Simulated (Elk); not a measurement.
## KNiF3: moments or none

Wanted: the moments of KNiF3 and the energy gained by spin polarisation.

Main program and level: Elk 11.2.3 (patched build); PBE with U = 6.00 eV on Ni d; all-electron APW+lo, Dirac cores, scalar-relativistic bands.

The database entry behind the starting cell differs from later determinations by our own check (about 0.35 % short), so it need not match the best structure at ambient conditions.

**1. The structure**

Symmetry: Pm-3m, No. 221, cubic system. The conventional cell has a = 4.000 Å, b = 4.000 Å, c = 4.000 Å, α = 90.00°, β = 90.00°, γ = 90.00°. K has 12 F at 2.83 Å nearest. Nearest to Ni lie 6 F at 2.00 Å. F has 2 Ni at 2.00 Å and 4 K at 2.83 Å nearest. Farther neighbours and most contacts between anions are not listed.

Structure file:

```cif
data_structure
_symmetry_space_group_name_H-M 'Pm-3m'
_symmetry_Int_Tables_number 221
_cell_length_a 4.0000
_cell_length_b 4.0000
_cell_length_c 4.0000
_cell_angle_alpha 90.000
_cell_angle_beta 90.000
_cell_angle_gamma 90.000
_cell_volume 64.00
loop_
_atom_site_label
_atom_site_type_symbol
_atom_site_symmetry_multiplicity
_atom_site_Wyckoff_symbol
_atom_site_fract_x
_atom_site_fract_y
_atom_site_fract_z
_atom_site_occupancy
K1 K 1 a 0.00000 0.00000 0.00000 1
Ni1 Ni 1 b 0.50000 0.50000 0.50000 1
F1 F 3 c 0.50000 0.50000 0.00000 1
```

**2. Run 1 (ferro +)**

Parallel moments need no larger cell; this start tests for a ferromagnetic state only. A Hubbard term is added for the open shell, at a value in common use.

The last three numbers of an atom's line are a seed field in its sphere. It points against the wanted moment and shrinks by the factor reducebf each loop.

elk.in reads:

```
tasks
  0

xctype
  20

rgkmax
  7.0

nempty
  12

swidth
  0.001837

reducebf
  0.6

epsengy
  1e-05

maxscl
  100

lmaxi
  3

lmaxo
  10

lmaxapw
  10

spinpol
  .true.

sppath
  './'

avec
  7.55890449850 0.00000000000 0.00000000000
  0.00000000000 7.55890449850 0.00000000000
  0.00000000000 0.00000000000 7.55890449850

atoms
  3
  'K.in'
  1
  0.0000000000 0.0000000000 0.0000000000   0.000000 0.000000 0.000000
  'Ni.in'
  1
  0.5000000000 0.5000000000 0.5000000000   0.000000 0.000000 -0.200000
  'F.in'
  3
  0.5000000000 0.5000000000 0.0000000000   0.000000 0.000000 0.000000
  0.0000000000 0.5000000000 0.5000000000   0.000000 0.000000 0.000000
  0.5000000000 0.0000000000 0.5000000000   0.000000 0.000000 0.000000

ngridk
  6 6 6

dft+u
  1 1
  2 2 0.220496 0.000000
```

On the command line:

```
$ OMP_NUM_THREADS=4 elk
```

Numbers of over 12 decimals in the logs are rounded to 6 here.

Output:

```text
Warning(gndstate): core states of species 2 leak from the muffin-tin :   0.1887806501E-02

--- INFO.OUT ---
┌─────────────────────────┐
│ Elk code version 11.2.3 │
└─────────────────────────┘

All units are atomic (Hartree, Bohr, etc.)

┌─────────────────────────────────────────────────┐
│ Ground-state run starting from atomic densities │
└─────────────────────────────────────────────────┘

Lattice vectors :
   7.558904498       0.000000000       0.000000000
   0.000000000       7.558904498       0.000000000
   0.000000000       0.000000000       7.558904498

Reciprocal lattice vectors :
  0.8312296191       0.000000000       0.000000000
   0.000000000      0.8312296191       0.000000000
   0.000000000       0.000000000      0.8312296191

Unit cell volume      :    431.8934077
Brillouin zone volume :   0.5743320205

Muffin-tin inner radius fraction :   0.1000000000E-01

Nuclei treated as point charges

Species : 1 (K)
 parameters loaded from : K.in
 name : potassium
 nuclear charge    :   -19.00000000
 electronic charge :    19.00000000
 atomic mass :    71271.84090
 muffin-tin radius :    2.400000000
 number of radial points in muffin-tin :    993
 inner part over the whole radius :   0.9891652203E-02
 number on inner part of muffin-tin    :    697
 approximate nuclear radius :   0.6514746337E-04
 number of mesh points to nuclear radius :    319
 atomic positions (lattice), magnetic fields (Cartesian) :
  1 :   0.00000000  0.00000000  0.00000000    0.00000000  0.00000000  0.00000000

Species : 2 (Ni)
 parameters loaded from : Ni.in
 name : nickel
 nuclear charge    :   -28.00000000
 electronic charge :    28.00000000
 atomic mass :    106991.5231
 muffin-tin radius :    2.034246681
 number of radial points in muffin-tin :    993
 inner part over the whole radius :   0.9962209197E-02
 number on inner part of muffin-tin    :    698
 approximate nuclear radius :   0.7325707712E-04
 number of mesh points to nuclear radius :    338
 atomic positions (lattice), magnetic fields (Cartesian) :
  1 :   0.50000000  0.50000000  0.50000000    0.00000000  0.00000000 -0.20000000

Species : 3 (F)
 parameters loaded from : F.in
 name : fluorine
 nuclear charge    :   -9.000000000
 electronic charge :    9.000000000
 atomic mass :    34631.97045
 muffin-tin radius :    1.695205568
 number of radial points in muffin-tin :    593
 inner part over the whole radius :   0.9961839922E-02
 number on inner part of muffin-tin    :    408
 approximate nuclear radius :   0.5278478738E-04
 number of mesh points to nuclear radius :    176
 atomic positions (lattice), magnetic fields (Cartesian) :
  1 :   0.50000000  0.50000000  0.00000000    0.00000000  0.00000000  0.00000000
  2 :   0.00000000  0.50000000  0.50000000    0.00000000  0.00000000  0.00000000
  3 :   0.50000000  0.00000000  0.50000000    0.00000000  0.00000000  0.00000000

Total number of atoms per unit cell :    5
Total muffin-tin volume :    154.3849234
 ratio of muffin-tin to unit cell volume :   0.3574607082

Spin treatment :
 spin-polarised
 global magnetic field (Cartesian) :    0.000000000       0.000000000       0.000000000
 collinear magnetisation in z-direction

Number of Bravais lattice symmetries :   48
Number of crystal symmetries         :   48
Crystal has inversion symmetry
Real symmetric eigensolver will be used

k-point grid :      6     6     6
k-point offset :    0.000000000       0.000000000       0.000000000
k-point set is reduced with full crystal symmetry group
Total number of k-points :       20

Muffin-tin radius times maximum |G+k| :    7.000000000
 using average radius
Maximum |G+k| for APW functions       :    3.676523348
Maximum (1/2)|G+k|²                   :    6.758411962
Maximum |G| for potential and density :    12.00000000
Constant for pseudocharge density :    7
 order of it for each species :   14  14  14
 order of it for pair densities of each species (exact exchange by exxq0 0: 18) :   14  11   7
Radial integration step length :    1

G-vector grid sizes :     30    30    30
Number of G-vectors :    12557

Maximum angular momentum used for
 APW functions            :   10
 outer part of muffin-tin :   10
 inner part of muffin-tin :    3

Total nuclear charge    :   -74.00000000
Total core charge       :    28.00000000
Total valence charge    :    46.00000000
Total excess charge     :    0.000000000
Total electronic charge :    74.00000000

Effective Wigner radius, rₛ :    1.116911464

Number of empty states         :     60
Total number of valence states :    168
Total number of core states    :     28

Third-order local-orbitals added for an l without core states : T
Total number of local-orbitals :     63

Exchange-correlation functional :     20     0     0
 Perdew-Burke-Ernzerhof, Phys. Rev. Lett. 77, 3865 (1996)
 gradient requirement :    1
 generalised gradient approximation (GGA)

DFT+U calculation
 fully localised limit (FLL)
 see Phys. Rev. B 52, R5467 (1995)
 species : 2 (Ni), l = 2, U =   0.22049600, J =   0.00000000

Smearing type :    3
 Fermi-Dirac
Smearing width :   0.1837000000E-02
Effective electronic temperature (K) :    580.0787206

Mixing type :    3
 Broyden mixing, J. Phys. A: Math. Gen. 17, L317 (1984)

Kohn-Sham potential initialised from atomic data

┌──────────────────────────────┐
│ Self-consistent loop started │
└──────────────────────────────┘

┌─────────────────┐
│ Loop number : 1 │
└─────────────────┘

Energies :
 Fermi                       :     0.81584925830308E-02
 sum of occupied eigenvalues :     -1384.0607664179
 electron kinetic            :      2454.1119454315
 core electron kinetic       :      2181.6409313165
 Coulomb                     :     -4748.7041735250
 Coulomb potential           :     -3660.5811458678
 nuclear-nuclear             :     -384.79460016767
 electron-nuclear            :     -5078.4967201646
 Hartree                     :      714.58714680728
 Madelung                    :     -2918.4136005911
 xc potential                :     -177.47639289502
 xc effective B-field        :    -0.109582
 external B-field            :      0.000000
 exchange                    :     -125.77945241079
 correlation                 :     -3.012851
 DFT+U                       :     0.751876
 electron entropic           :    -0.11847023545524E-02
 total energy                :     -2422.6338401944
 (external B-field energy excluded from total)

Density of states at Fermi energy :    107.9356929
 (states/Hartree/unit cell)

Estimated indirect band gap :   0.1234108667E-02
 from k-point 5 to k-point 10
Estimated direct band gap   :   0.2348136267E-02
 at k-point 19

Charges :
 core                        :    28.00000000
 valence                     :    46.00000000
[...]
total in muffin-tins        :    2.003731074
 total moment                :    2.000000771

┌─────────────────┐
│ Loop number : 2 │
└─────────────────┘

Energies :
 Fermi                       :    -0.20961074085200E-01
 sum of occupied eigenvalues :     -1384.6467032433
 electron kinetic            :      2451.6063210272
 core electron kinetic       :      2179.9795629654
 Coulomb                     :     -4749.5993629649
 Coulomb potential           :     -3659.8944987156
 nuclear-nuclear             :     -384.79460016767
 electron-nuclear            :     -5080.9728078403
 Hartree                     :      716.16804504306
 Madelung                    :     -2919.6521136071
 xc potential                :     -176.21745707680
 xc effective B-field        :    -0.133557
 external B-field            :      0.000000
 exchange                    :     -125.90096563548
 correlation                 :     -3.011584
 DFT+U                       :     0.794758
 electron entropic           :    -0.43264011352759E-11
 total energy                :     -2426.1108332306
 (external B-field energy excluded from total)

Density of states at Fermi energy :   0.5462079155E-07
 (states/Hartree/unit cell)

Estimated indirect band gap :   0.1317499986
 from k-point 20 to k-point 1
Estimated direct band gap   :   0.1396248793
 at k-point 10

Charges :
 core                        :    28.00000000
 valence                     :    46.00000000
 interstitial                :    4.435118286
 muffin-tins (core leakage)
  species : 1 (K)
   atom 1                    :    17.54669066     ( -0.1022989604E-06)
  species : 2 (Ni)
   atom 1                    :    26.03707208     (  0.1869700520E-02)
  species : 3 (F)
   atom 1                    :    8.660372990     ( -0.2804552448E-06)
   atom 2                    :    8.660372990     ( -0.2804552448E-06)
   atom 3                    :    8.660372990     ( -0.2804552448E-06)
 total in muffin-tins        :    69.56488171
 total calculated charge     :    73.99813519
 total charge                :    74.00000000
 error                       :   0.1864806444E-02

Moments :
 interstitial                :  -0.1679442765E-02
 muffin-tins
  species : 1 (K)
   atom 1                    :  -0.1890435273E-03
  species : 2 (Ni)
   atom 1                    :    1.909226349
  species : 3 (F)
   atom 1                    :   0.3088098133E-01
   atom 2                    :   0.3088098133E-01
   atom 3                    :   0.3088098133E-01
 total in muffin-tins        :    2.001680249
 total moment                :    2.000000806

RMS change in Kohn-Sham potential (target) :    2.200970465     (  0.1000000000E-05)
Absolute change in total energy (target)   :    3.476993036     (  0.1000000000E-04)

[... loops 3 to 19 left out ...]

┌──────────────────┐
│ Loop number : 20 │
└──────────────────┘

Energies :
 Fermi                       :     0.88727179095161E-01
 sum of occupied eigenvalues :     -1374.6084354997
 electron kinetic            :      2450.5125436443
 core electron kinetic       :      2181.2348697192
 Coulomb                     :     -4745.6113881799
 Coulomb potential           :     -3658.8379674746
 nuclear-nuclear             :     -384.79460016767
 electron-nuclear            :     -5073.9240796036
 Hartree                     :      713.10729159139
 Madelung                    :     -2916.1924044426
 xc potential                :     -166.15660984225
 xc effective B-field        :    -0.126402
 external B-field            :      0.000000
 exchange                    :     -125.39157717047
 correlation                 :     -3.012651
 DFT+U                       :     0.800363
 electron entropic           :    -0.39704707343589E-11
 total energy                :     -2422.7027105126
 (external B-field energy excluded from total)

Density of states at Fermi energy :   0.5463565175E-07
 (states/Hartree/unit cell)

Estimated indirect band gap :   0.1688213120
 from k-point 19 to k-point 1
Estimated direct band gap   :   0.1756184575
 at k-point 10

Charges :
 core                        :    28.00000000
 valence                     :    46.00000000
 interstitial                :    4.764202319
 muffin-tins (core leakage)
  species : 1 (K)
   atom 1                    :    17.61764402     ( -0.1013950097E-06)
  species : 2 (Ni)
   atom 1                    :    26.13994500     (  0.1887806493E-02)
  species : 3 (F)
   atom 1                    :    8.492736221     ( -0.2803913848E-06)
   atom 2                    :    8.492736221     ( -0.2803913848E-06)
   atom 3                    :    8.492736221     ( -0.2803913848E-06)
 total in muffin-tins        :    69.23579768
 total calculated charge     :    73.99811629
 total charge                :    74.00000000
 error                       :   0.1883710118E-02

Moments :
 interstitial                :   0.2301096683E-01
 muffin-tins
  species : 1 (K)
   atom 1                    :  -0.3501885326E-03
  species : 2 (Ni)
   atom 1                    :    1.840387930
  species : 3 (F)
   atom 1                    :   0.4565076441E-01
   atom 2                    :   0.4565076441E-01
   atom 3                    :   0.4565076441E-01
 total in muffin-tins        :    1.976990035
 total moment                :    2.000001002

RMS change in Kohn-Sham potential (target) :   0.8495166987E-07 (  0.1000000000E-05)
Absolute change in total energy (target)   :   0.3170800483E-05 (  0.1000000000E-04)

Convergence targets achieved

┌──────────────────┐
│ Loop number : 21 │
└──────────────────┘

Energies :
 Fermi                       :     0.88727257753219E-01
 sum of occupied eigenvalues :     -1374.6084350678
 electron kinetic            :      2450.5125442758
 core electron kinetic       :      2181.2348705278
 Coulomb                     :     -4745.6113884290
 Coulomb potential           :     -3658.8379677323
 nuclear-nuclear             :     -384.79460016767
 electron-nuclear            :     -5073.9240798543
 Hartree                     :      713.10729159301
 Madelung                    :     -2916.1924045628
 xc potential                :     -166.15660991190
 xc effective B-field        :    -0.126402
 external B-field            :      0.000000
 exchange                    :     -125.39157720189
 correlation                 :     -3.012651
 DFT+U                       :     0.800363
 electron entropic           :    -0.39704663173360E-11
 total energy                :     -2422.7027101566
 (external B-field energy excluded from total)

Density of states at Fermi energy :   0.5463557783E-07
 (states/Hartree/unit cell)

Estimated indirect band gap :   0.1688211935
 from k-point 19 to k-point 1
Estimated direct band gap   :   0.1756183470
 at k-point 10

Charges :
 core                        :    28.00000000
 valence                     :    46.00000000
 interstitial                :    4.764202267
 muffin-tins (core leakage)
  species : 1 (K)
   atom 1                    :    17.61764403     ( -0.1013949795E-06)
  species : 2 (Ni)
   atom 1                    :    26.13994500     (  0.1887806501E-02)
  species : 3 (F)
   atom 1                    :    8.492736235     ( -0.2803914469E-06)
   atom 2                    :    8.492736235     ( -0.2803914469E-06)
   atom 3                    :    8.492736235     ( -0.2803914469E-06)
 total in muffin-tins        :    69.23579773
 total calculated charge     :    73.99811629
 total charge                :    74.00000000
 error                       :   0.1883710127E-02

Moments :
 interstitial                :   0.2301073377E-01
 muffin-tins
  species : 1 (K)
   atom 1                    :  -0.3502146075E-03
  species : 2 (Ni)
   atom 1                    :    1.840387977
  species : 3 (F)
   atom 1                    :   0.4565083503E-01
   atom 2                    :   0.4565083503E-01
   atom 3                    :   0.4565083503E-01
 total in muffin-tins        :    1.976990268
 total moment                :    2.000001002

┌──────────────────────────────┐
│ Self-consistent loop stopped │
└──────────────────────────────┘

Warning : core states of species 2 leak from the muffin-tin :   0.1887806501E-02

Wrote STATE.OUT
```

The job ended after 4.9 min (4 threads of Arm Neoverse V2, shared host; peak memory 0.6 GiB; 19 min of CPU time).

Spin moment in the muffin-tin sphere by atom:

```csv
atom,spin moment in the muffin-tin sphere (μB)
K1,0.00
Ni2,1.84
F3,0.05
F4,0.05
F5,0.05
```

This step gave:

| Quantity | Value |
| --- | --- |
| density of states at the Fermi level | 2.01e-9 states/eV/cell |
| moment between the spheres | 0.02301 μB |
| magnetization | 2.000 μB |
| final state | ferromagnetic |

After 21 cycles the largest moment stands at 1.84 μB.

(Continued in part 2 of 2.)

[Logs and program files are shortened in this print: banners, set-up blocks, solver, clock and traceback lines can be left out without a mark of their own.]

[Logs are printed without paths, hosts, clocks, repeated set-up lines and the standing remarks that a program may print on its own settings, such as how far it seeks lower states.]

[Hosts, paths, dates, database ids (printed as entryN), source tags and the programs' standing remarks are cut or masked in the printed files.]

[Where a cell is said to come from a database of computed structures, the database is the Materials Project.]
